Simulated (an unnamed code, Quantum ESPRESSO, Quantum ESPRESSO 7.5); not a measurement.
# Sc(0001), 6 layers: vacuum level and surface dipole

How much energy does it take to lift an electron out of Sc(0001), 6 layers, and how far do the settings matter?

Main program and level: Quantum ESPRESSO 7.5; plane-wave DFT, PBE, GBRV ultrasoft pseudopotentials (geometry and cross-check by the unnamed code with PAW datasets; geometry under PBE).

The experiments to compare with:

For Sc (polycrystalline sample, no single face), “Anisotropic work function of elemental crystals” (2019, arxiv:1902.07811) quotes earlier work: work function, loosely compared (polycrystalline sample, no single face) 3.5 eV.

This is a report of a sequence of runs, with most program output left out.

## Step 1: Starting point

The cell holds 6 atoms: 6 Sc. Its edges and angles: a = 3.310 Å, b = 3.310 Å, c = 29.190 Å, α = 90.0°, β = 90.0°, γ = 60.0°. It derives from Sc. Vacuum lies along c.

## Step 2: Geometry from the unnamed code

A relaxation in the unnamed code fixes the structure of this slab for the runs on it.

Input file input.yaml:

```yaml
crystal:
  lattice:
    - [3.31, 0.0, 0.0]
    - [1.655, 2.8665440865, 0.0]
    - [0.0, 0.0, 29.19035]
  atoms:
    - { symbol: Sc, position: [0.6666666667, 0.6666666667, 0.274063175] }
    - { symbol: Sc, position: [0.0, 0.0, 0.364437905] }
    - { symbol: Sc, position: [0.6666666667, 0.6666666667, 0.454812635] }
    - { symbol: Sc, position: [0.0, 0.0, 0.545187365] }
    - { symbol: Sc, position: [0.6666666667, 0.6666666667, 0.635562095] }
    - { symbol: Sc, position: [0.0, 0.0, 0.725936825] }
kpoints:
  mp_grid: { grid: [12, 12, 1] }
hamiltonian:
  xc: pbe
scf:
  occupations: { method: fermi_dirac, width: 0.1 }
  convergence: { dr2_threshold: 1.0e-08 }
efield:
  axis: 3
  dipole_correction: true
  ramp_position: 0.97
  ramp_width: 0.04
relax:
  f_tol: 0.01
  constraints: [{ sites: [2, 3] }]
output:
  write_potential: true
  write_density: true
  volumetric_format: npy
```

Command:

```
dft run input.yaml --threads 4 --pin off --max-ram 8192MiB --backend cpu --events-out ev --progress --plain --runs-dir out
```

Elapsed: 12 s, on 4 threads of Arm Neoverse V2, shared host; peak memory 0.68 GiB; 48 s of CPU time.

Relaxation path:

| step | energy less that of the first step (eV) | largest force component (eV/Å) |
| --- | --- | --- |
| 1 | 0.0000 | 0.2475 |
| 2 | -0.0355 | 0.0074 |

Forces are held to the 6 operations that the run works with; a distortion that breaks them can't arise in this run.

The atoms that moved most (Å):

| atom | dx | dy | dz | length |
| --- | --- | --- | --- | --- |
| Sc6 | 0.000 | 0.000 | -0.163 | 0.163 |
| Sc1 | 0.000 | 0.000 | 0.163 | 0.163 |
| Sc2 | 0.000 | 0.000 | 0.034 | 0.034 |
| Sc5 | 0.000 | 0.000 | -0.034 | 0.034 |

The relaxation lowers the energy by 6 meV an atom. Held were the atoms numbered 3 and 4; the forces quoted are those on the free ones.

This step gave:

- free energy: -12813.5823 eV
- energy at zero smearing: -12813.3588 eV
- smearing term TS: 0.4471 eV
- Fermi energy: 3.407 eV
- symmetry operations: 6
- work function of the upper face: 3.593 eV
- work function of the lower face: 3.593 eV
- dipole along the normal: 6.33e-6 e·Å

## Step 3: Self-consistent run

The work function is the vacuum level less the Fermi level, so the run needs a vacuum wide enough for a flat potential.

Level of this step: plane-wave DFT, PBE, GBRV ultrasoft pseudopotentials (Quantum ESPRESSO 7.5).

Input file scf.in:

```
&control
  prefix = 'scf'
  outdir = './out'
  pseudo_dir = './pseudo'
  calculation = 'scf'
  tprnfor = .true.
/
&system
  ibrav = 0
  nat = 6
  ntyp = 1
  ecutwfc = 40
  ecutrho = 200
  occupations = 'smearing'
  smearing = 'mv'
  degauss = 0.02
/
&electrons
  conv_thr = 1e-07
  mixing_beta = 0.4
  electron_maxstep = 120
  mixing_mode = 'local-TF'
/
ATOMIC_SPECIES
  Sc  44.9559  sc_pbe_v1.uspp.F.UPF
CELL_PARAMETERS angstrom
  3.30999999998470 0.00000000000000 0.00000000000000
  1.65499999999235 2.86654408651325 0.00000000000000
  0.00000000000000 0.00000000000000 29.19035000000000
ATOMIC_POSITIONS crystal
  Sc  0.666666666667 0.666666666667 0.279636901912
  Sc  -0.000000000000 0.000000000000 0.365607859870
  Sc  0.666666666667 0.666666666667 0.454812635000
  Sc  0.000000000000 0.000000000000 0.545187365000
  Sc  0.666666666667 0.666666666667 0.634392152775
  Sc  0.000000000000 -0.000000000000 0.720363067673
K_POINTS automatic
  12 12 1 0 0 0
```

Command:

```
OMP_NUM_THREADS=1 mpirun -n 4 pw.x -nk 4 -in scf.in > scf.out
```

Read from the output:

* free energy: -7698.5621 eV
* Fermi energy: 3.429 eV

The run needed 27 iterations to bring the estimated error under 1e-07 Ry; the largest force on any atom, held or free, is 0.09 eV/Å.

## Step 4: Electrostatic potential

plot_num = 11 writes the bare and Hartree potential. It leaves out exchange and correlation, which fade slowly, so it flattens close to the surface.

Input file pot.in:

```
&inputpp
  prefix = 'scf'
  outdir = './out'
  filplot = 'pot.dat'
  plot_num = 11
/
```

Command:

```
OMP_NUM_THREADS=1 mpirun -n 4 pp.x -in pot.in > pot.out
```

Numbers from this step:

- work function of the upper face: 3.521 eV
- slope of the potential above: 0.002237 eV/Å
- upper vacuum line continued to the top atoms, over the Fermi level: 3.509 eV
- work function of the lower face: 3.521 eV
- slope of the potential below: -0.001511 eV/Å
- lower vacuum line continued to the bottom atoms, over the Fermi level: 3.512 eV

The potential energy, planar mean oscillates, so the rows of the table below give means over windows of 2.57 Å about each position, cut where the curve ends. Its maxima inside the range that stand out by 2 % of the span (Å: eV): 9.5: 0.401, 12.0: 0.608, 14.6: 0.794, 17.2: 0.607, 19.7: 0.401. Its minima: 8.2: -12.7, 10.6: -12.2, 13.3: -12.5, 15.9: -12.5, 18.6: -12.2, 21.0: -12.7.

Electrostatic potential energy of an electron; zero at the Fermi level. Table of potential energy, planar mean by z; means over each step:

z (Å), potential energy, planar mean (eV) and a bar from the least value:
```
     1.28        3.5 ##############################
     3.85        3.5 ##############################
     6.42        0.8 #####################
     8.99       -5.6 
    11.56       -5.2 ##
    14.13       -5.1 ##
    16.70       -5.2 #
    19.27       -5.5 #
    21.84       -4.3 ####
    24.41        3.4 ##############################
    26.98        3.5 ##############################
```

Electrostatic potential energy in the ca plane at fractional y = 0.000, with atoms of Sc within 0.2 Å of it. With pseudopotentials it is smooth inside the atoms' cores, unlike the true potential.

Values in eV, 5 rows by 16 columns, each cell a mean:
```
-34 -26   0   1   0 -25 -36  -2   1   1 -20 -39  -5   2   3   4
 -6  -4   0  -5   0  -4  -6   0  -5  -2  -3  -7   0   3   3   4
  0   1  -1 -10  -1   1   0   0  -9  -3   1  -1   2   3   3   4
-13  -9   0  -3   0  -9 -13   0  -2  -1  -7 -15  -1   3   3   4
-41 -32   0   2   0 -30 -42  -3   2   1 -25 -46  -6   2   3   4
```
Columns run along c (16.0 Å, from fractional 0.34 to 0.89 of the cell; values clipped at the 3rd and 97th percentile), rows up along a (3.3 Å). Atoms in or near the plane, at fractional coordinates: Sc at (0.37, 0.00), Sc at (0.55, 0.00), Sc at (0.72, 0.00).

A straight line through the vacuum has a slope of 2 meV/Å; the tail of the density may enter that fit.

## Step 5: Planar and running averages

average.x takes the planar mean and smooths it over a window of one repeat.

Input file avg.in:

```
1
pot.dat
1.0
443
3
4.9852297976
```

Command:

```
OMP_NUM_THREADS=1 average.x < avg.in > avg.out
```

Read from the output:

```
average.x's running mean inside the slab, on the run's own zero                  : -1.772 eV
mean potential by an exact Fourier window inside the slab, on the run's own zero : -1.773 eV
```

The potential energy (planar mean) oscillates, so the rows of the table below give means over windows of 2.57 Å about each position, cut where the curve ends. Its maxima inside the range that stand out by 2 % of the span (Å: eV): 9.4: 0.418, 12.0: 0.634, 14.6: 0.782, 17.2: 0.634, 19.8: 0.418. Its minima: 8.2: -12.7, 10.7: -12.3, 13.2: -12.5, 15.9: -12.5, 18.5: -12.3, 21.0: -12.7.

Electrostatic potential energy of an electron; zero at the Fermi level; window 2.6381 Å. The potential energy by z; means over each step:

| z (Å) | planar mean (eV) | running mean (eV) |
| --- | --- | --- |
| 1.28 | 3.52 | 3.52 |
| 3.85 | 3.50 | 3.47 |
| 6.42 | 0.819 | -0.113 |
| 8.99 | -5.64 | -5.57 |
| 11.56 | -5.16 | -5.22 |
| 14.13 | -5.10 | -5.18 |
| 16.70 | -5.25 | -5.24 |
| 19.27 | -5.45 | -5.45 |
| 21.84 | -4.30 | -3.10 |
| 24.41 | 3.41 | 3.23 |
| 26.98 | 3.52 | 3.52 |

Where the running mean is not flat inside, average.x's window, rounded to the grid, doesn't match the spacings there.

## Step 6: Valence density

The density shows how far the electrons spill into the vacuum.

Input file rho.in:

```
&inputpp
  prefix = 'scf'
  outdir = './out'
  filplot = 'rho.dat'
  plot_num = 0
/
```

Command:

```
OMP_NUM_THREADS=1 mpirun -n 4 pp.x -in rho.in > rho.out
```

Numbers from this step:

| Item | Value |
| --- | --- |
| electrons by integration | 66.00 e |

The valence density, planar mean oscillates, so the rows of the table below give means over windows of 2.57 Å about each position, cut where the curve ends. Its maxima inside the range that stand out by 2 % of the span (Å: e/Å³): 8.2: 0.977, 10.6: 0.975, 13.3: 0.971, 15.9: 0.971, 18.6: 0.975, 21.0: 0.977. Its minima: 9.5: 0.130, 11.9: 0.118, 14.6: 0.116, 17.3: 0.118, 19.7: 0.130.

Mean over planes. The valence density, planar mean by z; means over each step:

| z (Å) | valence density, planar mean (e/Å³) |
| --- | --- |
| 1.28 | 2.2e-6 |
| 3.85 | 4.1e-4 |
| 6.42 | 0.0722 |
| 8.99 | 0.468 |
| 11.56 | 0.443 |
| 14.13 | 0.436 |
| 16.70 | 0.444 |
| 19.27 | 0.464 |
| 21.84 | 0.376 |
| 24.41 | 0.00254 |
| 26.98 | 1.4e-5 |

Valence density in the ca plane at fractional y = 0.000, with atoms of Sc within 0.2 Å of it. It is the smooth field of the valence electrons, not physical close to the nuclei.

Ten steps, logarithmic in the rise over the least value, from '0' (0.0 e/Å³) to '9' (5.8 e/Å³), each cell a mean:
```
79996322222222599984222222225899841000000000
47874222222222368753222222223688531000000000
23432222232222234432222332222344311000000000
22222222343222222222223333222222211000000000
22222222343222222222223443222222211000000000
22322222333222223322222332222233211000000000
35653222222222356642222222223466421000000000
68986322222222489974222222224799741000000000
79997322222222599985222222235999951000000000
```
Columns run along c (16.0 Å, from fractional 0.34 to 0.89 of the cell), rows up along a (3.3 Å). Atoms in or near the plane, at fractional coordinates: Sc at (0.37, 0.00), Sc at (0.55, 0.00), Sc at (0.72, 0.00).

The density integrates to 66.000 electrons, as the 66 of the input ask.

## Step 7: Projections on atomic orbitals

Projections on atomic orbitals tell which layers and orbitals hold the states near the zero of energy.

Input file pdos.in:

```
&projwfc
  prefix = 'scf'
  outdir = './out'
  filpdos = 'pdos'
  Emin = -4.571
  Emax = 7.429
  DeltaE = 0.1
  ngauss = 0
  degauss = 0.01
/
```

Command:

```
OMP_NUM_THREADS=1 mpirun -n 4 projwfc.x -in pdos.in > pdos.out
```

Numbers from this step:

```
spilling of the projection : 8.00e-4
```

Projected DOS an atom over height of the atomic layer and energy from the Fermi level. Columns are the atomic layers from the bottom up.

Ten even steps from '_' (0.00 states/eV) to '@' (3.40 states/eV), each cell a mean:
```
@@--====--@@
##********##
----====----
::--------::
::::::::::::
::::::::::::
............
............
____________
____________
____________
____________
____________
____________
____________
____________
____________
____________
____________
____________
____________
____________
```
Columns: height of the atomic layer (Å) from 8.16 to 21.0; rows upwards: energy from the Fermi level (eV) from -8.00 to 0.400.

The atomic orbitals miss 0.1 % of the occupied states; for empty states the projections can miss much more.

## Step 8: Ground state: open boundaries by the effective screening medium

Open boundaries by another road: assume_isolated = 'esm' with bc1, the slab centred on z = 0.

Input file esm.in:

```
&control
  prefix = 'esm'
  outdir = './out'
  pseudo_dir = './pseudo'
  calculation = 'scf'
  tprnfor = .true.
/
&system
  ibrav = 0
  nat = 6
  ntyp = 1
  ecutwfc = 40
  ecutrho = 200
  occupations = 'smearing'
  smearing = 'mv'
  degauss = 0.02
  assume_isolated = 'esm'
  esm_bc = 'bc1'
/
&electrons
  conv_thr = 1e-07
  mixing_beta = 0.4
  electron_maxstep = 120
  mixing_mode = 'local-TF'
/
ATOMIC_SPECIES
  Sc  44.9559  sc_pbe_v1.uspp.F.UPF
CELL_PARAMETERS angstrom
  3.30999999998470 0.00000000000000 0.00000000000000
  1.65499999999235 2.86654408651325 0.00000000000000
  0.00000000000000 0.00000000000000 29.19035000000000
ATOMIC_POSITIONS crystal
  Sc  0.666666666667 0.666666666667 -0.220363082880
  Sc  -0.000000000000 0.000000000000 -0.134392124923
  Sc  0.666666666667 0.666666666667 -0.045187349793
  Sc  0.000000000000 0.000000000000 0.045187380207
  Sc  0.666666666667 0.666666666667 0.134392167983
  Sc  0.000000000000 -0.000000000000 0.220363082880
K_POINTS automatic
  12 12 1 0 0 0
```

Command:

```
OMP_NUM_THREADS=1 mpirun -n 4 pw.x -nk 4 -in esm.in > esm.out
```

This step gave:

- Fermi energy: -3.522 eV
- vacuum line at the lower end of the cell, over the Fermi level: 3.522 eV
- vacuum line at the upper end of the cell, over the Fermi level: 3.521 eV

The potential energy, planar mean oscillates, so the rows of the table below give means over windows of 2.57 Å about each position, cut where the curve ends. Its maxima inside the range that stand out by 2 % of the span (Å: eV): -5.1: 0.399, -2.6: 0.603, 0.0: 0.790, 2.6: 0.603, 5.1: 0.398. Its minima: -6.4: -12.7, -4.0: -12.2, -1.3: -12.5, 1.3: -12.5, 4.0: -12.2, 6.4: -12.7.

Electrostatic potential energy of an electron; zero at the Fermi level. The potential energy, planar mean by z; means over each step:

| z (Å) | potential energy, planar mean (eV) |
| --- | --- |
| -13.31 | 3.52 |
| -10.74 | 3.50 |
| -8.17 | 0.834 |
| -5.60 | -5.65 |
| -3.03 | -5.16 |
| -0.46 | -5.11 |
| 2.11 | -5.25 |
| 4.68 | -5.46 |
| 7.25 | -4.32 |
| 9.82 | 3.40 |
| 12.39 | 3.52 |

The vacuum levels are read from the outermost 0.7 Å of the cell on either side.

The run needed 52 iterations to bring the estimated error under 1e-07 Ry; the largest force on any atom, held or free, is 0.09 eV/Å.

The upper level is 3.521 eV against 3.521 eV from the periodic run.

## Step 9: Ground state: PW91, GBRV ultrasoft

Next, another level on the same atoms.

Level of this step: plane-wave DFT, PW91, GBRV ultrasoft pseudopotentials made under PBE (Quantum ESPRESSO 7.5). input_dft overrides the functional of the files.

Input file gbrv-pw91.in:

```
&control
  prefix = 'gbrv-pw91'
  outdir = './out'
  pseudo_dir = './pseudo'
  calculation = 'scf'
  tprnfor = .true.
/
&system
  ibrav = 0
  nat = 6
  ntyp = 1
  ecutwfc = 40
  ecutrho = 200
  input_dft = 'pw91'
  occupations = 'smearing'
  smearing = 'mv'
  degauss = 0.02
/
&electrons
  conv_thr = 1e-07
  mixing_beta = 0.4
  electron_maxstep = 120
  mixing_mode = 'local-TF'
/
ATOMIC_SPECIES
  Sc  44.9559  sc_pbe_v1.uspp.F.UPF
CELL_PARAMETERS angstrom
  3.30999999998470 0.00000000000000 0.00000000000000
  1.65499999999235 2.86654408651325 0.00000000000000
  0.00000000000000 0.00000000000000 29.19035000000000
ATOMIC_POSITIONS crystal
  Sc  0.666666666667 0.666666666667 0.279636901912
  Sc  -0.000000000000 0.000000000000 0.365607859870
  Sc  0.666666666667 0.666666666667 0.454812635000
  Sc  0.000000000000 0.000000000000 0.545187365000
  Sc  0.666666666667 0.666666666667 0.634392152775
  Sc  0.000000000000 -0.000000000000 0.720363067673
K_POINTS automatic
  12 12 1 0 0 0
```

Command:

```
OMP_NUM_THREADS=1 mpirun -n 4 pw.x -nk 4 -in gbrv-pw91.in > gbrv-pw91.out
```

Numbers from this step:

| Item | Value |
| --- | --- |
| free energy | -7702.8223 eV |
| Fermi energy | 3.406 eV |

## Step 10: Electrostatic potential

Input file gbrv-pw91.pot.in:

```
&inputpp
  prefix = 'gbrv-pw91'
  outdir = './out'
  filplot = 'gbrv-pw91.pot.dat'
  plot_num = 11
/
```

Command:

```
OMP_NUM_THREADS=1 mpirun -n 4 pp.x -in gbrv-pw91.pot.in > gbrv-pw91.pot.out
```

This step gave:

| Item | Value |
| --- | --- |
| work function of the upper face | 3.524 eV |
| slope of the potential above | 0.001753 eV/Å |
| upper vacuum line continued to the top atoms, over the Fermi level | 3.514 eV |
| work function of the lower face | 3.524 eV |
| slope of the potential below | -0.001158 eV/Å |
| lower vacuum line continued to the bottom atoms, over the Fermi level | 3.518 eV |

The upper face goes from 3.521 eV (PBE, GBRV) to 3.524 eV, a change of +0.003 eV.

## Step 11: Self-consistent run: LDA, PseudoDojo norm-conserving

Level of this step: plane-wave DFT, LDA, PseudoDojo norm-conserving pseudopotentials (Quantum ESPRESSO 7.5).

dojo-lda.in is the input of step 9 with these lines changed:

```diff
@@ -1,3 +1,3 @@
 &control
-  prefix = 'gbrv-pw91'
+  prefix = 'dojo-lda'
   outdir = './out'
@@ -11,5 +11,4 @@
   ntyp = 1
-  ecutwfc = 40
-  ecutrho = 200
-  input_dft = 'pw91'
+  ecutwfc = 70
+  ecutrho = 280
   occupations = 'smearing'
@@ -25,3 +24,3 @@
 ATOMIC_SPECIES
-  Sc  44.9559  sc_pbe_v1.uspp.F.UPF
+  Sc  44.9559  Sc.dojo-sr-lda-0.4.1-standard.upf
 CELL_PARAMETERS angstrom
```

Command:

```
OMP_NUM_THREADS=1 mpirun -n 4 pw.x -nk 4 -in dojo-lda.in > dojo-lda.out
```

This step gave:

```
free energy  : -7894.3481 eV
Fermi energy : 3.225 eV
```

## Step 12: Electrostatic potential

Input file dojo-lda.pot.in:

```
&inputpp
  prefix = 'dojo-lda'
  outdir = './out'
  filplot = 'dojo-lda.pot.dat'
  plot_num = 11
/
```

Command:

```
OMP_NUM_THREADS=1 mpirun -n 4 pp.x -in dojo-lda.pot.in > dojo-lda.pot.out
```

This step gave:

```
work function of the upper face                                       : 3.657 eV
slope of the potential above                                          : 0.001666 eV/Å
upper vacuum line continued to the top atoms, over the Fermi level    : 3.648 eV
work function of the lower face                                       : 3.657 eV
slope of the potential below                                          : -0.001112 eV/Å
lower vacuum line continued to the bottom atoms, over the Fermi level : 3.651 eV
```

The upper face goes from 3.521 eV (PBE, GBRV) to 3.657 eV, a change of +0.136 eV.

(Continued in part 2 of 2.)

[Logs are printed without paths, hosts, clocks, repeated set-up lines and the standing remarks that a program may print on its own settings, such as how far it seeks lower states.]

[Hosts, paths, dates, database ids (printed as entryN), source tags and the programs' standing remarks are cut or masked in the printed files.]

[Maps of the electrostatic potential energy from the unnamed code leave out the sawtooth potential of an applied field or a dipole correction, so their vacuum need not be flat; planar profiles and work functions include it.]
